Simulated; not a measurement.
# C_N (−1) in a 432-atom cell of AlN (P6_3mc)

Aim: the structure, spin and electronic states of C_N in AlN (P6_3mc) with charge −1. The model is a cell of 432 host atoms with 1 N taken out and 1 C put in.

Program: an electronic-structure code. Level of theory: plane-wave PAW DFT, PBEsol; relaxation and single points of a defect supercell at fixed charge in a uniform background. Results are calculated unless marked as measured.

## Step 1: The starting structure

The cell holds 432 atoms: 216 Al, 215 N and 1 C. Its edges and angles: a = 22.029 Å, b = 22.029 Å, c = 17.629 Å, α = 125.1°, β = 125.1°, γ = 94.5°. It derives from AlN (space group P6_3mc). Nearest the centre at fractional (0.508, 0.452, 0.500): C223 at 0.00 Å, Al209 at 1.89 Å, Al228 at 1.89 Å, Al210 at 1.89 Å, Al213 at 1.90 Å, N235 at 3.07 Å, N170 at 3.07 Å, N378 at 3.07 Å. The cell carries charge −1.

Screening for the image-charge correction: ε∞ = (4.50, 4.50, 4.73), ε0 = (8.20, 8.20, 9.74), computed on the host (DFPT, PBEsol).

The cell's shortest repeat is 17.6 Å.

## Step 2: Relaxation, PBEsol

Random displacements of about 0.04 Å break the site symmetry at the start, so that the relaxation can reach a distorted minimum if there is one. Forces are taken at the zone centre alone. The cell holds 1 electron more than the neutral one, with a uniform background that keeps it neutral on the whole.

The input, qm1.relax/input.yaml:

```yaml
crystal:
  lattice:
    - [-4.67041106, 2.69646303, 4.9836768]
    - [4.67041106, -2.69646303, 4.9836768]
    - [1.55680365, 2.69646308, -4.9836768]
  atoms:
    - { symbol: Al, position: [0.416184, 0.08285, 0.0] }
    - { symbol: Al, position: [0.416184, 0.58285, 0.5] }
    - { symbol: Al, position: [0.916184, 0.08285, 0.5] }
    - { symbol: Al, position: [0.916184, 0.58285, 0.0] }
    - { symbol: Al, position: [0.33285, 0.166184, 0.5] }
    - { symbol: Al, position: [0.33285, 0.666184, 0.0] }
    - { symbol: Al, position: [0.83285, 0.166184, 0.0] }
    - { symbol: Al, position: [0.83285, 0.666184, 0.5] }
    - { symbol: "N", position: [0.10715, 0.273816, 0.5] }
    - { symbol: "N", position: [0.10715, 0.773816, 0.0] }
    - { symbol: "N", position: [0.60715, 0.273816, 0.0] }
    - { symbol: "N", position: [0.60715, 0.773816, 0.5] }
    - { symbol: "N", position: [0.023816, 0.35715, 0.0] }
    - { symbol: "N", position: [0.023816, 0.85715, 0.5] }
    - { symbol: "N", position: [0.523816, 0.35715, 0.5] }
    - { symbol: "N", position: [0.523816, 0.85715, 0.0] }
  supercell: [3, 3, 3]
  defects: [{ substitution: { at: 222, symbol: C } }]
total_charge: -1
basis:
  ecutwfc: 420
  xc_grid: 2
hamiltonian:
  xc: pbesol
  pseudopotentials: { kind: paw, paw: { folder: soft_1 }, xc_functional: pbe }
kpoints:
  mp_grid: { grid: [1, 1, 1] }
scf:
  occupations: { method: fixed }
  max_iter: 60
output:
  forces: true
  charged_corrections:
    epsilon: [4.5, 4.5, 4.73]
    static_epsilon: [8.2, 8.2, 9.74]
    defect_position: [0.507939, 0.452383, 0.5]
relax:
  f_tol: 0.02
  max_steps: 60
  random_displacement: { amplitude: 0.04, seed: 8312 }
checkpoint:
  write: "../qm1.relax.run"
  compress: false
  write_wavefunctions: true
  write_every: 100000
```

Launch:

```sh
$ dft run input.yaml --threads 32 --pin off --max-ram 84787MiB --backend cuda --events-out ev --progress --plain --runs-dir out --max-vram 78GiB
```

Numbers of over 12 decimals in the logs are rounded to 6 here.

The program printed:

```text
[... repeated set-up lines and file paths are left out, and long positions are rounded to six places ...]
Engine: dft, aarch64-unknown-linux-gnu
Pseudopotentials: kind: paw
Pseudopotential: Al, paw, valence charge 3, recommended cutoff 420 eV (normal), soft_1/Al.paw
Pseudopotential: N, paw, valence charge 5, recommended cutoff 420 eV (normal), soft_1/N.paw
Pseudopotential: C, paw, valence charge 4, recommended cutoff 420 eV (normal), soft_1/C.paw
Functional definition: PBEsol
  exchange = pbesol_x
  correlation = pbesol_c
[...]
Crystal: 432 atoms, lattice volume = 4518.892 Å³
Basis set: ecut = 420 eV, 88357 PW (Γ), exchange–correlation on 300×300×240 points (8 copies of the dense FFT grid, shifted against one another)
Bands: 1296, of which v1, the nominal top of the filled ones, is band 864 counted from 1 (863 counted from 0)
Symmetry: 1 space group operations
k-points: 1
Non-local potential: Al, projectors of the file, l = 0: 2, l = 1: 2, l = 2: 1
Non-local potential: N, projectors of the file, l = 0: 2, l = 1: 2, l = 2: 1
Non-local potential: C, projectors of the file, l = 0: 2, l = 1: 2, l = 2: 1
PAW form: soft (Blöchl's): semilocal exchange-correlation on the pseudo side does not see the compensation charge
PAW frozen core: Al, regenerated for the run's functional, and the local potential with it (the file was generated under x = pbe(κ = 0.804, μ = 0.219515), c = pbe(β = 0.066725))
PAW frozen core: N, regenerated for the run's functional, and the local potential with it (the file was generated under x = pbe(κ = 0.804, μ = 0.219515), c = pbe(β = 0.066725))
PAW frozen core: C, regenerated for the run's functional, and the local potential with it (the file was generated under x = pbe(κ = 0.804, μ = 0.219515), c = pbe(β = 0.066725))
PAW one-centre angular grid: Al, 110 points (default); XC on 64 Gauss nodes
PAW one-centre angular grid: N, 110 points (default); XC on 64 Gauss nodes
PAW one-centre angular grid: C, 110 points (default); XC on 64 Gauss nodes
Initial density: superposition of atomic densities (chi_scale 0.1, normalization cell, long waves kept (reshape's long-wave potential 0.15 eV rms))
Initial wavefunctions: pseudopotential atomic-orbital guess
[...]
Functional: x = pbesol(κ = 0.804, μ = 0.123457), c = pbesol(β = 0.046)
SCF iter   1: F=—  HF=-195830.908680 eV  |Δ(HF+E_count)|=         —  Δρ=1.30e-1  dr2=9.53e2  Hψ=3981
preconditioner: auto → Resta (q_TF=auto, 2.324 Å⁻¹)  ε∞=3.6  [insulator: Δε(μ)=5.273 eV  Ē_g=14.219 eV  n_scr=950 (ndim 8)  ℏωp=23.0 eV  f_vac=0.000  ε∞_Penn≈3.6]
SCF iter   2: F=—  HF=-195551.185939 eV  |Δ(HF+E_count)|=    2.80e2  Δρ=4.49e-2  dr2=5.31e1  Hψ=2516
[...]
SCF iter   9: F=-195535.494535 eV  HF=-195535.494539 eV  |Δ(HF+E_count)|=   3.61e-6  Δρ=1.08e-5  dr2=5.23e-6  Hψ=3029
SCF 1 converged in 9 iterations: F = -195535.494535 eV  dr2 = 5.23e-6
  greatest PAW one-centre occupation: 0.790 electrons in one spin orbital (limit 2), on the N atom at site 328 (counted from 0), in its partial waves of l = 0
relax step   1: F+E_penalty+E_count = -195535.49453478 eV  Δ(F+E_penalty+E_count) = +0.000e0 eV  max|allowed force component| = 1.646e0 eV/Å  Δτ_max = 0.0000 Å  (9 SCF iters, dr2 threshold 1.00e-5 eV, accepted)
[... the SCF cycles and remarks between the steps are left out from here to the last step ...]
relax step   2: F+E_penalty+E_count = -195540.78565336 eV  Δ(F+E_penalty+E_count) = -5.291e0 eV  max|allowed force component| = 9.887e-1 eV/Å  Δτ_max = 0.0609 Å  (6 SCF iters, dr2 threshold 1.00e-4 eV, accepted)
relax step   3: F+E_penalty+E_count = -195542.24152722 eV  Δ(F+E_penalty+E_count) = -1.456e0 eV  max|allowed force component| = 2.771e0 eV/Å  Δτ_max = 0.2000 Å  (7 SCF iters, dr2 threshold 6.11e-5 eV, accepted)
relax step   4: F+E_penalty+E_count = -195543.08764725 eV  Δ(F+E_penalty+E_count) = -8.461e-1 eV  max|allowed force component| = 2.100e-1 eV/Å  Δτ_max = 0.1870 Å  (6 SCF iters, dr2 threshold 1.00e-4 eV, accepted)
relax step   5: F+E_penalty+E_count = -195543.10192184 eV  Δ(F+E_penalty+E_count) = -1.427e-2 eV  max|allowed force component| = 2.113e-2 eV/Å  Δτ_max = 0.0201 Å  (5 SCF iters, dr2 threshold 2.76e-6 eV, accepted)
[...]
SCF iter   1: F=—  HF=-195543.103111 eV  |Δ(HF+E_count)|=         —  Δρ=8.78e-5  dr2=7.16e-4  Hψ=2356
[...]
SCF iter   2: F=—  HF=-195543.102951 eV  |Δ(HF+E_count)|=   1.61e-4  Δρ=3.46e-5  dr2=9.11e-5  Hψ=1953
SCF iter   3: F=—  HF=-195543.102263 eV  |Δ(HF+E_count)|=   6.88e-4  Δρ=1.08e-5  dr2=4.96e-6  Hψ=1520
SCF iter   4: F=—  HF=-195543.102262 eV  |Δ(HF+E_count)|=   9.93e-7  Δρ=3.54e-6  dr2=5.93e-7  Hψ=1664
SCF iter   5: F=—  HF=-195543.102262 eV  |Δ(HF+E_count)|=   7.10e-8  Δρ=1.56e-6  dr2=1.23e-7  Hψ=3029
SCF iter   6: F=-195543.102262 eV  HF=-195543.102262 eV  |Δ(HF+E_count)|=   2.59e-8  Δρ=2.78e-7  dr2=3.09e-9  Hψ=2961
SCF 6 converged in 6 iterations: F = -195543.102262 eV  dr2 = 3.09e-9
relax step   6: F+E_penalty+E_count = -195543.10226182 eV  Δ(F+E_penalty+E_count) = -3.400e-4 eV  max|allowed force component| = 1.462e-2 eV/Å  Δτ_max = 0.0025 Å  (6 SCF iters, accepted)
[...]
NSCF: frozen V_eff on 1 k-points
the band table was solved once a step of the walk had ended and its energy, with any forces and stress, was formed, with the checks that follow a solve (7183 applications of the Hamiltonian). They found nothing against the state; [...]
SCF converged after 6 iterations
Free energy (F): -195543.102262 eV
Harris-Foulkes:  -195543.102262 eV  (|F-HF|=3.78e-10)
Internal energy: -195543.102262 eV  (E = F + TS)
E sigma→0 (E₀):  -195543.102262 eV
Fermi energy:    7.878949 eV
--- Per-component energies (eV) ---
  E_band       = 3087.483564
  E_kinetic    = 33671.083895
  E_local      = -45159.039282  (includes V_loc(G=0)·N_el)
  E_nonlocal   = 9678.117549
  E_hartree    = 16549.049976
  E_xc         = -21165.314712
  E_vxc        = -23001.983819  (∫ρ·V_xc dr)
  E_paw        = -125333.848384  (= ΣΔE_a)
  E_vpaw       = -5198.974568  (= ΣTr[D̂ρ^β])
  E_aug_tail   = 0.180611  (compensation charges beyond the density's cutoff)
  E_ewald      = -63793.528298
  E_core_change = 10.196382  (= ΣΔE_core)
  E_smearing   = -0.000000  (= −TS)
  E_closure    = -0.000000  (closes the sum)
  E_deformation_potential = -17.147188  (in the stress; not in F)
  Σ components = -195543.102262   (vs F -195543.102262, Δ=0.00e0)
--- Forces (eV/Å), atoms counted from 1 ---
  atom   1  Al    -0.00062825     0.00002468    -0.00082018
  atom   2  Al     0.00065864    -0.00045508    -0.00144380
  [... 4 atoms left out ...]
  [... 426 more lines of this table ...]
  max |Σ_I F_I| component: 1.65e-5 eV/Å
--- Charged-cell corrections in eV (Makov–Payne, q = -1.000 e, ε = [8.200, 8.200, 9.740]) ---
  F (periodic)     = -195543.102262  (uncorrected; the corrections below are reported, never added to it)
  E_corr1          = +0.144238  (monopole, q²α_M/2ε̄L, of the cell on which ε is isotropic)
  F Makov-Payne    = -195542.958024  (F + E_corr1; no measured alignment; for a localised charge, not one spread in a band: unchecked)
  no potential alignment in this run, which stands beside a crystal: run the host's input off dft write-host-input, and read the two finished runs by dft place-levels (neither reads a slab, a wire or a sheet, whose cell leaves a vacuum)
--- Band table (eV) ---
  k-point 0: bands = ["-8.1292", "-7.7854", "-7.7804", "-7.7227", "-7.7203", "-7.7096", "-7.7071", "-7.6926", "-7.6819", "-7.6775", [... rest cut ...]
--- Relaxed structure (6 steps of the walk, 6 accepted, 0 SCFs on fresh bases) ---
  F+E_penalty+E_count = -195543.10226182 eV   max|allowed force component| = 1.462e-2 eV/Å
  atoms:
    - { symbol: Al, position: [0.138684, 0.027758, 0.000343] }
    - { symbol: Al, position: [0.139027, 0.194513, 0.167153] }
    [... 4 atoms left out ...]
  [... 426 more lines of this table ...]
```

Wall time 23 s (1 × NVIDIA GB200 with 32 threads of Arm Neoverse V2, shared host); peak memory 4.2 GiB.

Step by step:

| step | energy less that of the first step (eV) | largest force component (eV/Å) |
| --- | --- | --- |
| 1 | 0.0000 | 1.6460 |
| 2 | -5.2911 | 0.9887 |
| 3 | -6.7470 | 2.7714 |
| 4 | -7.5931 | 0.2100 |
| 5 | -7.6074 | 0.0211 |
| 6 | -7.6077 | 0.0146 |

The atoms that moved most (Å, from the sites as typed, ahead of the random displacement, the mean shift of all atoms taken out):

| atom | dx | dy | dz | length |
| --- | --- | --- | --- | --- |
| Al216 | 0.000 | 0.000 | -0.074 | 0.074 |
| N220 | 0.033 | -0.019 | 0.036 | 0.053 |
| N378 | 0.000 | 0.038 | 0.035 | 0.052 |
| N219 | -0.033 | -0.019 | 0.035 | 0.052 |
| N221 | 0.026 | -0.029 | 0.005 | 0.039 |
| N240 | 0.038 | -0.008 | 0.005 | 0.039 |
| N381 | -0.013 | 0.036 | 0.005 | 0.039 |
| N176 | -0.038 | -0.007 | 0.005 | 0.039 |

The largest force component ends at 0.0146 eV/Å, within the tolerance of 0.02 eV/Å. The energy fell by 7.61 eV, counted from the randomly displaced start.

Neighbours of C223 at the end:

| atom | distance (Å) |
| --- | --- |
| Al209 | 1.892 |
| Al228 | 1.892 |
| Al210 | 1.892 |
| Al213 | 1.912 |
| Al216 | 2.970 |
| N378 | 3.094 |
| N219 | 3.094 |
| N220 | 3.094 |
| N217 | 3.135 |
| N170 | 3.135 |
| N235 | 3.135 |
| N158 | 3.151 |
| N382 | 3.151 |
| N221 | 3.151 |
| N176 | 3.152 |
| N240 | 3.152 |

## Step 3: Single point

The input, qm1.gamma/input.yaml:

```yaml
crystal:
  checkpoint: "../qm1.relax.run"
  host: checkpoint
total_charge: -1
basis:
  ecutwfc: 420
  xc_grid: 2
hamiltonian:
  xc: pbesol
  pseudopotentials: { kind: paw, paw: { folder: soft_1 }, xc_functional: pbe }
kpoints:
  mp_grid: { grid: [1, 1, 1] }
scf:
  occupations: { method: fixed }
  max_iter: 60
output:
  forces: true
  charged_corrections:
    epsilon: [4.5, 4.5, 4.73]
    static_epsilon: [8.2, 8.2, 9.74]
    defect_position: [0.507939, 0.452383, 0.5]
  eigenvalues: true
checkpoint:
  read: "../qm1.relax.run"
  write: "../qm1.gamma.run"
  compress: false
  write_wavefunctions: false
  write_every: 100000
```

The program printed:

```text
[...]
Warning: the atoms were moved onto the symmetric positions of the space group found under crystal.symmetry.tolerance 1.0e-5 (fractional; [...]
Warning: checkpoint.read: the run can stay near the saved state's solution: 148 site(s) moved relative to the saved geometry (max |Δs| = 5.352e-6 fractional); [...]
crystal.checkpoint: the structure is that of <dir>, a `relax` run, at its step 6: its result, under pbesol at a charge of -1 e; 432 atoms read, 0 with a starting moment; crystal.structure_sha256 for this input is
[...]
device memory: the entry about to start is reckoned to put 16.6 GiB on a device that reports 179.2 GiB free (of which the cap on the GPU budget leaves the run 78.0 GiB)
GPU FFT provider: cuFFT
GPU libraries: cuBLAS 13.8.1, cuFFT 12.4.0, cuSOLVER 12.3.2
GPU matrix products: emulated (plane waves: as basis.precision tells), large ones in fixed point in workspaces of 1.00 GiB
Crystal: 432 atoms, lattice volume = 4518.892 Å³
Basis set: ecut = 420 eV, 88357 PW (Γ), exchange–correlation on 300×300×240 points (8 copies of the dense FFT grid, shifted against one another)
Bands: 1296, of which v1, the nominal top of the filled ones, is band 864 counted from 1 (863 counted from 0)
Symmetry: 2 space group operations
[...]
k-points: 1
[...]
GPU buffer pool allocated for 2700000 grid points (all kernels)
GPU transforms: local potential and band sums: pruned to the plane-wave sphere, on 150×150×120
[...]
iter 1 solved again at ethr=6.10e-8 eV; its pass at ethr=3.10e-3 eV (dr2=1.05e-3 eV) is discarded
SCF iter   1: F=—  HF=-195543.102937 eV  |Δ(HF+E_count)|=         —  Δρ=4.16e-7  dr2=5.15e-9  Hψ=7767
eigensolver tolerance schedule: the retry pair's looser diagonalisation over-reported the residual by 204747.51 of it (diagonalisation noise at an unbounded share of the residual, at the tolerance the schedule requests for it); [...]
[...]
SCF iter   2: F=—  HF=-195543.102262 eV  |Δ(HF+E_count)|=   6.75e-4  Δρ=2.40e-7  dr2=2.14e-9  Hψ=9672
SCF iter   3: F=-195543.102262 eV  HF=-195543.102262 eV  |Δ(HF+E_count)|=  2.91e-10  Δρ=1.28e-7  dr2=6.51e-10  Hψ=1874
automatic band count: iteration 3 solves 1001 bands in place of 1296: the levels show a gap, and the empty bands left out lie too high to hold charge; the band table lists the bands solved (type scf.n_extra_bands for more)
SCF 1 converged in 3 iterations: F = -195543.102262 eV  dr2 = 6.51e-10
[...]
SCF converged after 3 iterations
Free energy (F): -195543.102262 eV
[...]
Internal energy: -195543.102262 eV  (E = F + TS)
E sigma→0 (E₀):  -195543.102262 eV
Fermi energy:    7.878951 eV
[...]
--- Forces (eV/Å), atoms counted from 1 ---
  atom   1  Al    -0.00053218    -0.00001708    -0.00088241
  atom   2  Al     0.00061784    -0.00059000    -0.00148915
  [... 4 atoms left out ...]
  [... 426 more lines of this table ...]
  max |Σ_I F_I| component: 1.96e-5 eV/Å
[...]
F Makov-Payne    = n/a  (the rows are of the electrons' constant alone; dft place-levels tells what screens the charge)
[...]
--- Band table (eV) ---
[...]
```

The job ended after 3.9 s (1 × NVIDIA GB200 with 32 threads; peak memory 1.8 GiB; 12 s of CPU time).

Reading the cycles: dr2 is the Hartree energy of the density residual (eV), the measure of convergence; HF is the Harris–Foulkes estimate of the energy, which meets the free energy F at convergence.

## Step 4: Single point on the relaxed structure

The energy is taken again at one point at (¼, ¼, ¼), on the same structure. This run also reports how far each state near the gap is spread.

The sampling is now one point at (¼, ¼, ¼).

qm1.quarter/input.yaml, as its differences from qm1.gamma/input.yaml of step 3:

```diff
@@ -11,3 +11,3 @@
 kpoints:
-  mp_grid: { grid: [1, 1, 1] }
+  mp_grid: { grid: [1, 1, 1], shift: [0.25, 0.25, 0.25] }
 scf:
@@ -22,5 +22,6 @@
   eigenvalues: true
+  eigenstates: { localisation: true }
 checkpoint:
   read: "../qm1.relax.run"
-  write: "../qm1.gamma.run"
+  write: "../qm1.quarter.run"
   compress: false
```

The program printed:

```text
[...]
GPU FFT provider: cuFFT
GPU libraries: cuBLAS 13.8.1, cuFFT 12.4.0, cuSOLVER 12.3.2
[...]
Crystal: 432 atoms, lattice volume = 4518.892 Å³
Basis set: ecut = 420 eV, 88357 PW (Γ), exchange–correlation on 300×300×240 points (8 copies of the dense FFT grid, shifted against one another)
Bands: 1296, of which v1, the nominal top of the filled ones, is band 864 counted from 1 (863 counted from 0)
[... 1 set-up line as in the run before ...]
[...]
k-points: 1
[...]
GPU buffer pool allocated for 2700000 grid points (all kernels)
[...]
SCF iter   5: F=-195543.336683 eV  HF=-195543.336683 eV  |Δ(HF+E_count)|=   1.97e-8  Δρ=1.19e-6  dr2=7.17e-8  Hψ=9041
SCF 1 converged in 5 iterations: F = -195543.336683 eV  dr2 = 7.17e-8
[...]
SCF converged after 5 iterations
Free energy (F): -195543.336683 eV
[...]
Internal energy: -195543.336683 eV  (E = F + TS)
E sigma→0 (E₀):  -195543.336683 eV
Fermi energy:    7.874455 eV
[...]
--- Forces (eV/Å), atoms counted from 1 ---
  atom   1  Al     0.00029003    -0.00065040     0.00074652
  atom   2  Al     0.00164709    -0.00135823    -0.00006809
  [... 4 atoms left out ...]
  [... 426 more lines of this table ...]
  max |Σ_I F_I| component: 4.06e-5 eV/Å
[...]
--- Band table (eV) ---
[...]
```

The job ended after 13 s (1 × NVIDIA GB200 with 32 threads; peak memory 4.2 GiB; 3.6 min of CPU time).

Under PBEsol at one point at (¼, ¼, ¼) the largest force component on this structure is 0.01 eV/Å.

From eigenstates.tsv, first k-point; energies on the run's zero. The participation number counts the atoms that a state is spread over, of 432; bands count from 0.

| spin | band | energy (eV) | occupation | participation | largest share on | share |
| --- | --- | --- | --- | --- | --- | --- |
| both | 858 | 6.860 | 2.00 | 174.0 | N158 | 0.01 |
| both | 859 | 6.889 | 2.00 | 232.0 | N318 | 0.01 |
| both | 860 | 6.909 | 2.00 | 176.9 | N366 | 0.02 |
| both | 861 | 7.768 | 2.00 | 4.6 | C223 | 0.45 |
| both | 862 | 7.783 | 2.00 | 4.7 | C223 | 0.44 |
| both | 863 | 7.875 | 2.00 | 4.8 | C223 | 0.43 |
| both | 864 | 11.641 | 0.00 | 312.6 | N64 | 0.00 |
| both | 865 | 11.694 | 0.00 | 316.6 | N31 | 0.01 |
| both | 866 | 12.092 | 0.00 | 299.3 | Al54 | 0.01 |
| both | 867 | 12.097 | 0.00 | 305.2 | Al116 | 0.01 |
| both | 868 | 12.130 | 0.00 | 285.6 | Al408 | 0.01 |

Under PBEsol at one point at (¼, ¼, ¼), the highest filled state is spread over 5 of 432 atoms, and the lowest empty one, 3.77 eV above it, is spread over 313 of 432 atoms.

From the caveats of place-levels on the PBEsol run of this state at one point at (¼, ¼, ¼), each cut to its opening words:

- charge −1: how wide its charge is, is not read beside other atoms or cores, and a band state would take no correction

## Step 5: Outcome

```
charge                                                                 : −1
total moment                                                           : none, the run has no spin polarisation
energy gained in the first finished relaxation of this state as set up : 7.61 eV, from the randomly displaced start
largest displacement from the ideal sites                              : 0.07 Å
neighbours of C223                                                     : Al 1.89, Al 1.89, Al 1.89, Al 1.91, Al 2.97, N 3.09, N 3.09, N 3.09, N 3.14, N 3.14, N 3.14, N 3.15, N 3.15, N 3.15 Å
correction by place-levels, image charge and alignment (PBEsol)        : 0.14 eV
move of C223 off its site                                              : 0.04 Å
highest filled state at the first k-point                              : spread over 5 of 432 atoms
lowest empty state at the first k-point                                : 3.77 eV above it, spread over 313 of 432 atoms
```

What this shows: At charge −1 the cell relaxes by 7.61 eV from its start (a figure that depends in part on that start) in its first finished relaxation; after the last one (PBEsol) atoms stand up to 0.07 Å from the ideal sites; at the first k-point the highest filled state is spread over 5 of 432 atoms and the lowest empty one lies 3.77 eV above it. place-levels (PBEsol) holds charge −1 at 0 μB, and puts (0/−1) at 0.90 eV above the valence top, with a gap of 4.10 eV. The energy fell by 7.608 eV from the randomly displaced start; against the sites as typed, Al216 ends farthest off, by 0.07 Å, once the mean shift is taken out. Keep in mind: one k-point off the zone centre stands for the whole zone; PBEsol makes the gap too small and tends to spread out bound carriers.

[Logs are printed without paths, hosts, clocks, repeated set-up lines and the standing remarks that a program may print on its own settings, such as how far it seeks lower states.]

[Hosts, paths, dates, database ids (printed as entryN), source tags and the programs' standing remarks are cut or masked in the printed files.]

[A defect's name tells the site on which it was built; relaxed atoms can leave that site.]

[For some hosts the program warned that the k-mesh of the response run may be too coarse for force constants and the static dielectric constant; such warnings are not shown here.]
